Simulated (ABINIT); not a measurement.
CaF2 (Fluorite), treated twice.

It takes space group Fm-3m (No. 225, cubic). Conventional cell: a = 5.462 Å, b = 5.462 Å, c = 5.462 Å, α = 90.00°, β = 90.00°, γ = 90.00°. Ca has 8 F at 2.37 Å nearest. Nearest to F lie 4 Ca at 2.37 Å. Farther neighbours and most contacts between anions are not listed.

```cif
data_structure
_symmetry_space_group_name_H-M 'P 1'
_symmetry_Int_Tables_number 1
_cell_length_a 3.8622
_cell_length_b 3.8622
_cell_length_c 3.8622
_cell_angle_alpha 60.000
_cell_angle_beta 60.000
_cell_angle_gamma 60.000
_cell_volume 40.74
loop_
_atom_site_label
_atom_site_type_symbol
_atom_site_fract_x
_atom_site_fract_y
_atom_site_fract_z
_atom_site_occupancy
Ca1 Ca 0.00000 0.00000 0.00000 1
F2 F 0.25000 0.25000 0.25000 1
F3 F 0.75000 0.75000 0.75000 1
```

The cell and positions come from the Crystallography Open Database and are kept as given unless a step says otherwise.

The first (ABINIT, G0W0 on PBE, norm-conserving files, 4×4×4 mesh, 118 bands, screening to 163.3 eV, Godby-Needs plasmon pole) moved the gap on the mesh from 7.33 eV to 10.27 eV.

**Question.** What gap does the second give (ABINIT, evGW on PBE, norm-conserving files, 4×4×4 mesh, 118 bands, screening to 163.3 eV, Godby-Needs plasmon pole, carried to self-consistency)?

11.76 eV, that is +1.49 eV from the first. Updating W too weakens the screening and widens the gap further.

The 4×4×4 mesh is coarse for this cell, which bears on the long-range parts of exchange and screening.

In the updated screening the q = 0 part is built from Kohn-Sham bands under a rigid shift, the other q from the quasiparticle levels.

Measured cost of this study's runs, whether or not they are used above (ABINIT, PBE, CaF2, 3 atoms, cutoff 36 Ha), all on 4 MPI ranks of Arm Neoverse V1, shared host:

| run | k-mesh | bands | screening cutoff | frequencies | runs | wall time |
| --- | --- | --- | --- | --- | --- | --- |
| SCF | 6×6×6 | – | – | – | 1 | 9.6 s |
| states at fixed density | 4×4×4 | 126 | – | – | 1 | 40 s |
| screening | 4×4×4 | 118 | 6 Ha | plasmon pole | 1 | 28 s |
| G0W0 self-energy | 4×4×4 | 118 | 6 Ha | plasmon pole | 1 | 8.8 s |
| screening, one cycle | 4×4×4 | 118 | 6 Ha | plasmon pole | 8 | 6.5 to 24 s each |
| evGW self-energy, one cycle | 4×4×4 | 118 | 6 Ha | plasmon pole | 4 | 1.8 min each |

Each time is that of one step. Some steps read the files of earlier runs, which need not all be listed here.

[Paths, hosts, dates, memory and timing lines, banners, echoed tables and standing remarks are left out of the program output.]

[Logs are printed without paths, hosts, clocks, repeated set-up lines and the standing remarks that a program may print on its own settings, such as how far it seeks lower states.]

[Runs of the session that timed out or met a known fault of the program may be left out.]

[Hosts, paths, dates, database ids (printed as entryN), source tags and the programs' standing remarks are cut or masked in the printed files.]

[G0W0 gaps are taken among the corrected bands and points alone; a level outside them can change the order at an edge.]

[Where the unnamed code stands beside ABINIT at settings called matched, ABINIT's density can come from a denser mesh and the files from another edition; pairs whose starting gaps differed by over 0.03 eV were left out, so agreement reads better than it is.]
